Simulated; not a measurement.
A series of runs on Diamond (Fd-3m, 2 atoms a cell).

```xyz
2
Lattice="0.0000 1.7834 1.7834 1.7834 0.0000 1.7834 1.7834 1.7834 0.0000" Properties=species:S:1:pos:R:3 pbc="T T T"
C     0.0000    0.0000    0.0000
C     0.8917    0.8917    0.8917
```

The cell and positions come from the Crystallography Open Database and are kept as given unless a step says otherwise.

Gaps on one mesh (10×10×10 mesh, 47 empty bands, screening to 150 eV, PAW set soft_1 files) as the start is changed. Program: an electronic-structure code.

| run | exact-exchange fraction | start gap (eV) | G0W0 gap (eV) |
| --- | --- | --- | --- |
| PBE | 0 | 4.179 | 5.422 |
| PBE with 5 % exact exchange | 0.05 | 4.551 | 5.536 |
| PBE with 10 % exact exchange | 0.1 | 4.926 | 5.647 |
| PBE with 40 % exact exchange | 0.4 | 7.231 | 6.267 |
| PBE with 75 % exact exchange | 0.75 | 10.018 | 6.914 |

Q: Fit the last column against the exact-exchange fraction by a straight line and predict the withheld run, PBE with 50 % exact exchange (exact-exchange fraction = 0.5). How good is the prediction?

Least squares: the means are x = 0.26 and y = 5.957 eV; Σ(x − x̄)(y − ȳ) = 0.7895 and Σ(x − x̄)² = 0.397, so the slope is 1.989.

G0W0: 5.440 +1.9886 x eV, with an r.m.s. residual of 0.019 eV. It predicts 6.434 eV; the run gave 6.460 eV, a miss of +0.026 eV, 2 % of the range of the series. The prediction is good.

The start's gap rises by 7.79 eV per unit and the G0W0 gap by 1.99 eV, 26 % of it: G0W0 removes part of the dependence on its start, not all.

Limits: not at the basis limit.

Wall times in the study that this comes from, which may hold more runs than are used here (G0W0, C, 2 atoms, k-mesh 10×10×10, cutoff 420 eV, 47 empty bands, screening cutoff 150 eV, contour deformation), all on 1 × NVIDIA H100 80GB HBM3 (shared by up to 6 runs) with 3 threads of AMD EPYC 7R13 (Zen 3), shared host:

| level | runs | wall time |
| --- | --- | --- |
| PBE | 1 | 25 s |
| PBEh | 5 | 50 to 68 s each |

[Paths, hosts, dates, memory and timing lines, banners, echoed tables and standing remarks are left out of the program output.]

[Logs are printed without paths, hosts, clocks, repeated set-up lines and the standing remarks that a program may print on its own settings, such as how far it seeks lower states.]

[Runs of the session that timed out or met a known fault of the program may be left out.]

[Cells called generated may have been cut or substituted from an entry of the Crystallography Open Database or the Materials Project.]

[Hosts, paths, dates, database ids (printed as entryN), source tags and the programs' standing remarks are cut or masked in the printed files.]
